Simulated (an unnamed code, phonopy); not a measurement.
# Ce (Fm-3m): phonons against volume, part 4 of 4

Aim: how the vibrations of Ce shift with volume, and the expansion that follows.

unnamed code; DFT PBE, scalar-relativistic, plane waves, PAW.

So far. Step 12 (Phonons, V/V0 1.03): No mode is imaginary beyond numerical noise at the solved wavevectors. Step 13 (A cell at another volume, V/V0 0.97): The run ends at a pressure of 1.32 GPa.

**14. Lattice dynamics at this volume, V/V0 0.97**

The same q-mesh and k-mesh are kept at every volume, so that much of their error can cancel in the differences.

input.yaml

```yaml
crystal:
  lattice:
    - [0.0, 2.3401691643, 2.3401691643]
    - [2.3401691643, 0.0, 2.3401691643]
    - [2.3401691643, 2.3401691643, 0.0]
  atoms:
    - { symbol: Ce, position: [0.0, 0.0, 0.0] }
kpoints:
  mp_grid: { grid: [16, 16, 16] }
hamiltonian:
  xc: pbe
scf:
  occupations: { method: methfessel_paxton, width: 0.15 }
output:
  eigenvalues: true
phonons:
  method: dfpt
  qmesh: [4, 4, 4]
  temperatures: { t_max: 1000, t_step: 50 }
  qpath:
    path:
      - [[0.0, 0.0, 0.0], [0.5, 0.0, 0.5], [0.625, 0.25, 0.625]]
      - [[0.375, 0.375, 0.75], [0.0, 0.0, 0.0], [0.5, 0.5, 0.5], [0.5, 0.25, 0.75], [0.5, 0.0, 0.5]]
    npoints: 10
```

Run with:

```console
$ dft run input.yaml --threads 4 --pin off --max-ram 8192MiB --backend cpu --events-out ev --progress --plain --runs-dir out
```

Numbers of over 12 decimals in the logs are rounded to 6 here.

Log:

```text
[...]
Crystal: 1 atoms, lattice volume = 25.631 Å³
Basis set: ecut = 420 eV, 531 PW (Γ), exchange–correlation on 48×48×48 points (8 copies of the dense FFT grid, shifted against one another)
Bands: 16, of which v1, the nominal top of the filled ones, is band 6 counted from 1 (5 counted from 0)
Symmetry: 48 space group operations
k-points: 145 of 4096
[...]
k-point 144: bands = [... 2 lower, -0.9282, -0.0850, 15.7363, 17.0126, 17.0126, 17.1974, 17.6969, 17.6969, ... 6 higher]
[...]
ASR residual: 1.570e-5 → 0.000e0 eV/Å²; symmetrization residual: 9.704e-13 eV/Å²
  ASR residual per site (eV/Å²): 1.57e-5
  Γ frequencies (cm⁻¹): 0.00 0.00 0.00
--- Phonons (arbitrary-q DFPT): 8 irreducible q on the 4×4×4 mesh ---
[...]
interpolated dispersion: 62 rows × 3 modes
[...]
[key lines of the parts left out:]
SCF converged after 13 iterations
Free energy (F): -6575.591716 eV
Fermi energy:    17.006431 eV
```

Wall time 3.2 min (4 threads of Arm Neoverse V2, shared host); peak memory 3.9 GiB.

No LO-TO term. Phonon branches along the path, in cm⁻¹:

```
    point  branch 1  branch 2  branch 3
        Γ         0         0         0
  halfway        66        66        93
        X        66        66       128
  halfway        66        86       127
        U        68       115       124
jump to K        68       115       124
  halfway        56        81       100
        Γ         0         0         0
  halfway        45        45        98
        L        43        43       128
  halfway        71        92       132
        W       103       110       110
  halfway        83        87       126
        X        66        66       128
```

The phonon branches as a text plot (rows in cm⁻¹):

```
    129 |           *****                       ********      ***
    124 |         **     ****                  *        *   **
    118 |        *         * **               *
    113 |                ** *  *                         ***
    107 |       *                            *          ** *
    102 |               *    ** *                      *  **
     96 |                                   *            *  *
     91 |      *               *                      *      *
     85 |              *         *         *         *  *
     80 |                       *                      *      *
     74 |    **
     69 |      ****************  ***                * *        **
     63 |                      *          *          *
     58 |   ***                 *                  **
     52 |                         ***              *
     47 |   *                    *       *  ****  *
     41 |  *                               *    **
     36 |  *                      ***
     30 |                                 *
     25 |                           **  **
     19 | *                          *
     14 |                            *  *
      8 |
      3 |*                            **
         Γ           X  U|K            Γ         L        W     X
```

No mode is imaginary beyond numerical noise at the solved wavevectors.

**15. A cell at another volume, V/V0 1.05**

Symmetry fixes every atom, so a single point at the scaled cell gives the energy and pressure of this member.

The cell differs from the one that the last finished run ended in (a 3.309 → 3.398 Å, b 3.309 → 3.398 Å, c 3.309 → 3.398 Å).

input.yaml, the sections that differ from step 14:

```yaml
crystal:
  lattice:
    - [0.0, 2.4028118997, 2.4028118997]
    - [2.4028118997, 0.0, 2.4028118997]
    - [2.4028118997, 2.4028118997, 0.0]
  atoms:
    - { symbol: Ce, position: [0.0, 0.0, 0.0] }
output:
  forces: true
  stress: true
  eigenvalues: true
  write_density: true
  write_potential: true
  elf: true
  volumetric_format: npy
# kpoints, hamiltonian, scf: as in step 14
# phonons: removed
```

Log:

```text
[...]
Crystal: 1 atoms, lattice volume = 27.745 Å³
Basis set: ecut = 420 eV, 537 PW (Γ), exchange–correlation on 48×48×48 points (8 copies of the dense FFT grid, shifted against one another)
Bands: 16, of which v1, the nominal top of the filled ones, is band 6 counted from 1 (5 counted from 0)
Symmetry: 48 space group operations
[...]
k-points: 145 of 4096
[...]
k-point 0: bands = [... 2 lower, -0.5429, -0.5429, 12.5546, 15.3706, 15.9084, 15.9084, 15.9084, 16.6068, ... 6 higher]
  k-point 1: bands = [... 2 lower, -0.5557, -0.5557, 12.7217, 15.3278, 15.8945, 15.9147, 15.9147, 16.5145, ... 6 higher]
  k-point 2: bands = [... 2 lower, -0.5918, -0.5918, 13.1599, 15.2388, 15.8540, 15.9339, 15.9339, 16.3647, ... 6 higher]
  k-point 144: bands = [... 2 lower, -2.2325, -1.5357, 14.4275, 15.6018, 15.6018, 15.7619, 16.1773, 16.1773, ... 6 higher]
[key lines of the parts left out:]
SCF converged after 10 iterations
Free energy (F): -6575.587234 eV
Fermi energy:    15.564070 eV
P = ⅓ Tr σ = -1.7795 GPa (-17.795 kbar)
```

Run time: 1.3 s. Hardware: 4 threads; peak memory 0.34 GiB.

The run ends at a pressure of -1.78 GPa.

**16. Phonons, V/V0 1.05**

Phonons at this volume give one point of F(V, T); meshes stay fixed along the series.

input.yaml, the sections that differ from step 15:

```yaml
output:
  eigenvalues: true
phonons:
  method: dfpt
  qmesh: [4, 4, 4]
  temperatures: { t_max: 1000, t_step: 50 }
  qpath:
    path:
      - [[0.0, 0.0, 0.0], [0.5, 0.0, 0.5], [0.625, 0.25, 0.625]]
      - [[0.375, 0.375, 0.75], [0.0, 0.0, 0.0], [0.5, 0.5, 0.5], [0.5, 0.25, 0.75], [0.5, 0.0, 0.5]]
    npoints: 10
# crystal, kpoints, hamiltonian, scf: as in step 15
```

Log:

```text
[...]
Crystal: 1 atoms, lattice volume = 27.745 Å³
Basis set: ecut = 420 eV, 537 PW (Γ), exchange–correlation on 48×48×48 points (8 copies of the dense FFT grid, shifted against one another)
Bands: 16, of which v1, the nominal top of the filled ones, is band 6 counted from 1 (5 counted from 0)
Symmetry: 48 space group operations
k-points: 145 of 4096
[...]
k-point 144: bands = [... 2 lower, -2.2325, -1.5358, 14.4275, 15.6018, 15.6018, 15.7618, 16.1772, 16.1772, ... 6 higher]
[...]
ASR residual: 1.907e-5 → 0.000e0 eV/Å²; symmetrization residual: 3.638e-12 eV/Å²
  ASR residual per site (eV/Å²): 1.91e-5
  Γ frequencies (cm⁻¹): 0.00 0.00 0.00
--- Phonons (arbitrary-q DFPT): 8 irreducible q on the 4×4×4 mesh ---
[...]
interpolated dispersion: 62 rows × 3 modes
[...]
[key lines of the parts left out:]
SCF converged after 12 iterations
Free energy (F): -6575.587234 eV
Fermi energy:    15.563995 eV
```

Wall time 3.6 min (4 threads); peak memory 4.2 GiB; 14 min of CPU time.

No mode is imaginary beyond numerical noise at the solved wavevectors.

**17. How the modes move with volume**

This step: DFT PBE, scalar-relativistic, plane waves, PAW (phonopy 4.10.0).

This step gave:

| Property | Result |
| --- | --- |
| share of modes with a negative Grüneisen parameter | 0.007 |

Mean Grüneisen, by row:

```
T (K)  heat-capacity-weighted mean  root mean square
   50                        0.981             1.063
  100                        1.029             1.103
  200                        1.043             1.114
  300                        1.045             1.116
  500                        1.046             1.117
  800                        1.047             1.118
```

The mean mode Grueneisen parameter by wavenumber:

```
wavenumber (cm⁻¹)  mean mode Grueneisen parameter
              2.1                               -
              6.3                               -
             10.6                               -
             14.8                           0.288
             19.0                           0.241
             23.3                            1.98
             27.5                           0.373
             31.7                            0.56
             36.0                           0.618
             40.2                           0.499
             44.4                           0.516
             48.7                           0.428
             52.9                             0.6
             57.1                            0.74
             61.4                           0.789
             65.6                           0.775
             69.8                           0.804
             74.1                            1.03
             78.3                            1.03
             82.5                            1.16
             86.8                            1.33
             91.0                            1.28
             95.2                            1.37
             99.5                             1.4
            103.7                             1.4
            107.9                            1.42
            112.2                            1.37
            116.4                            1.33
            120.6                            1.25
            124.9                             1.2
```

Volume series, by row:

```
 V/V0  V (Å³/atom)  pressure (GPa)  E - E0 (meV/atom)  gap (eV)  zero-point energy (meV/atom)  lowest on the path (cm⁻¹)  highest at Gamma without the LO-TO term (cm⁻¹)
 0.97        25.63            1.32              3.286         0                         16.43                          0                                               -
0.985        26.03           0.634              0.816         0                         16.16                          0                                               -
    1        26.42               0                  0         0                         15.89                          0                                               -
1.015        26.82          -0.585              0.712         0                         15.62                          0                                               -
 1.03        27.22          -1.123              2.829         0                         15.36                          0                                               -
 1.05        27.75          -1.779              7.648         0                         15.02                          0                                               -
```

Grüneisen at points, by row:

```
point  branch  frequency (cm⁻¹)  mode Grüneisen parameter
    X       1              65.5                      0.16
    X       3               126                      0.63
    U       1              66.6                      0.44
    U       2             109.7                      1.45
    U       3               120                      1.07
    K       1              66.6                      0.44
    K       2             109.7                      1.45
    K       3               120                      1.07
    L       1              43.3                     -0.33
    L       3             123.8                      1.06
    W       1              99.5                      1.27
    W       2             106.5                      1.12
```

**18. Free-energy fit**

This step gave:

- volume expansion coefficient at 300 K: 41.53 1e-6/K
- isothermal bulk modulus at 300 K: 38.87 GPa
- C_P at 300 K: 24.93 J/mol-atom/K
- Grüneisen parameter at 300 K: 1.059

Table of energy (each curve on its own zero) by volume; values in meV/atom:

```
volume (Å³/atom)  static  F at 0 K  F at 300 K  F at 1300 K
          25.631    3.29      3.97        6.45         16.8
          26.028    0.82      1.23        2.74         9.03
          26.424       0      0.14        0.69         2.93
          26.820    0.71      0.59        0.16        -1.64
          27.217    2.83      2.44        1.04         -4.8
          27.745    7.65      6.92        4.22        -6.98
```

Phonopy-qha, vinet fit of F(V) at each temperature; no electronic free energy. Qha vinet, by row:

```
T (K)  fitted volume (Å³/atom)  alpha_V (1e-6/K)  B_T (GPa)  C_P (J/mol-atom/K)  Grueneisen
  100                    26.55             34.92      40.26               22.06       1.027
  150                     26.6             38.42      39.92               23.73       1.045
  200                    26.66             39.95      39.57               24.38       1.052
  250                    26.71             40.86      39.22               24.72       1.056
  300                    26.77             41.53      38.87               24.93       1.059
  350                    26.82             42.08      38.52               25.08       1.061
  400                    26.88             42.57      38.17                25.2       1.063
  450                    26.94             43.03      37.83                25.3       1.066
  500                    26.99             43.46      37.49                25.4       1.068
  550                    27.05             43.88      37.15               25.48        1.07
  600                    27.11             44.29      36.82               25.57       1.071
  650                    27.17              44.7      36.49               25.65       1.073
  700                    27.23              45.1      36.16               25.73       1.075
  750                     27.3             45.49      35.83                25.8       1.077
  800                    27.36             45.88      35.51               25.88       1.078
  850                    27.42             46.27      35.19               25.96        1.08
```

Volume expansion coefficient, phonopy-qha, Vinet against temperature:

```
temperature (K)  volume expansion coefficient, phonopy-qha, Vinet (1e-6/K)
             75                                                       30.8
            100                                                       34.9
            125                                                       37.1
            150                                                       38.4
            175                                                       39.3
            200                                                       40.0
            225                                                       40.5
            250                                                       40.9
            275                                                       41.2
            300                                                       41.5
            325                                                       41.8
            350                                                       42.1
            375                                                       42.3
            400                                                       42.6
            425                                                       42.8
            450                                                       43.0
            475                                                       43.2
            500                                                       43.5
            525                                                       43.7
            550                                                       43.9
            575                                                       44.1
            600                                                       44.3
            625                                                       44.5
            650                                                       44.7
            675                                                       44.9
            700                                                       45.1
            725                                                       45.3
            750                                                       45.5
            775                                                       45.7
            800                                                       45.9
            825                                                       46.1
            850                                                       46.3
            875                                                       46.5
```

The fit gives a volume expansion of 41.5 × 10⁻⁶/K at 300 K.

**19. Outcome**

```
volume expansion coefficient at 300 K  : 41.53 1e-6/K
isothermal bulk modulus at 300 K       : 38.87 GPa
C_P at 300 K                           : 24.93 J/mol-atom/K
Grüneisen parameter at 300 K           : 1.059
mean mode Grüneisen parameter at 300 K : 1.04
```

In words: Near room temperature Ce expands by 41.5 × 10⁻⁶/K in volume by PBE, with C_P = 24.9 J/(mol K) per mole of atoms and B_T = 38.9 GPa. The table stops at 875 K because beyond it the fitted volume comes within 1 % of the largest computed cell, where the fit loses its support. C_P at room temperature is 100 % of the classical 3R an atom. The fit leaves out the electrons' free energy, which adds to C_P and to the expansion of a metal at high temperature. The heat-capacity-weighted Grüneisen parameter goes from 0.981 at 50 K to 1.05 at 800 K. Weighting γ by the density of states and each mode's heat capacity at 300 K, modes below 40 cm⁻¹ give about 1 % of the sum of γC that drives the expansion, those up to 80 cm⁻¹ 35 % and the rest 64 %. Among the labelled points γ is largest for branch 2 at U (110 cm⁻¹, 1.4) and most negative for branch 1 at L (43.3 cm⁻¹, -0.33). The run has no spin polarisation although the cell holds an element with an open d or f shell; a magnetic state could change the volume and the force constants.

[Logs are printed without paths, hosts, clocks, repeated set-up lines and the standing remarks that a program may print on its own settings, such as how far it seeks lower states.]

[Hosts, paths, dates, database ids (printed as entryN), source tags and the programs' standing remarks are cut or masked in the printed files.]

[A step with changed settings may run another functional than the one named; its input shows which.]

[Pressures of single members of a volume series are the stress at the run's cutoff; with an incomplete basis they can lie off −dE/dV of the same runs, and they are not shown converged.]
